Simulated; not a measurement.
# SnO (Romarchite, P4/nmm): pressure against volume, fitted and tested on a withheld row

System: SnO (Romarchite, P4/nmm), 2 O and 2 Sn in the cell. From the study “SnO (Romarchite, P4/nmm): zone-centre modes under pressure”.

Method: DFT PBE+D3(BJ), scalar-relativistic, plane waves, PAW; PAW set soft_1. Settings shared by all rows: cutoff 420 eV. Spin-orbit coupling is left out, which can matter for the heavy elements here. Only the zone centre was solved, so an instability at another wavevector cannot show here.

Each row is one cell with its response, relaxed at fixed volume as far as symmetry leaves anything free; energies are extrapolated to zero smearing, and E0 is that at rest; shape and atoms are relaxed in each cell where symmetry leaves them free.

Computed values, one withheld:

| volume (Å³/atom) | pressure (GPa) |
| --- | --- |
| 15.765 | 4.970 |
| 16.115 | 3.665 |
| 16.466 | 2.544 |
| 16.816 | 1.567 |
| 17.166 | 0.722 |
| 17.342 | 0.340 |
| 17.517 | -0.004 |
| 17.867 | -0.601 |
| 18.217 | ? |
| 18.568 | -1.506 |

**Question.** Choose a law, fit it, and give the withheld pressure (volume = 18.217 Å³/atom).

**Law.** The bulk modulus is B = −dP/d ln V, and it changes with volume, so the pressure is fitted as a parabola in u = ln(V/17.342). In symbols, P = c0 + c1 u + c2 u², with pressure in GPa.

**Fit.** Least squares on 9 rows gives c0 = 0.33945, c1 = -35.8752 and c2 = 131.52.

| volume (Å³/atom) | u | computed | fit | computed − fit |
| --- | --- | --- | --- | --- |
| 15.765 | -0.095339 | 4.970 | 4.9552 | 0.0148 |
| 16.115 | -0.073381 | 3.665 | 3.6802 | -0.0152 |
| 16.466 | -0.051834 | 2.544 | 2.5524 | -0.0084 |
| 16.816 | -0.0308 | 1.567 | 1.5692 | -0.0022 |
| 17.166 | -0.010201 | 0.722 | 0.7191 | 0.0029 |
| 17.342 | 0 | 0.340 | 0.3394 | 0.0006 |
| 17.517 | 0.010041 | -0.004 | -0.0075 | 0.0035 |
| 17.867 | 0.029824 | -0.601 | -0.6135 | 0.0125 |
| 18.568 | 0.068308 | -1.506 | -1.4974 | -0.0086 |

At V = 17.342, where u = 0, the slope gives B = −dP/d ln V = 35.9 GPa. The fit crosses zero pressure at u = 0.00982, V = 17.51 Å³/atom.

**Prediction.** At volume = 18.217 Å³/atom, u = 0.049224, so the law predicts -1.1078 GPa. The computed value is -1.100 GPa, 0.0078 above the prediction (0.7 % of it). The row lies between fitted rows, so this is an interpolation. The miss is about equal to the rms residual of the fit, 0.0093.

Wall times in the study that this comes from, which may hold more runs than are used here (PBE+D3(BJ), SnO, 4 atoms, cutoff 420 eV), all on 8 threads of Arm Neoverse V1, shared host:

| run | k-mesh | runs | wall time |
| --- | --- | --- | --- |
| cell relaxation | 10×10×8 | 1 | 9.1 s |
| cell relaxation | 12×12×10 | 11 | 9.5 to 20 s each |
| DFPT phonons | 12×12×10 | 10 | 34 to 39 s each |

[Hosts, paths, dates, database ids (printed as entryN), source tags and the programs' standing remarks are cut or masked in the printed files.]
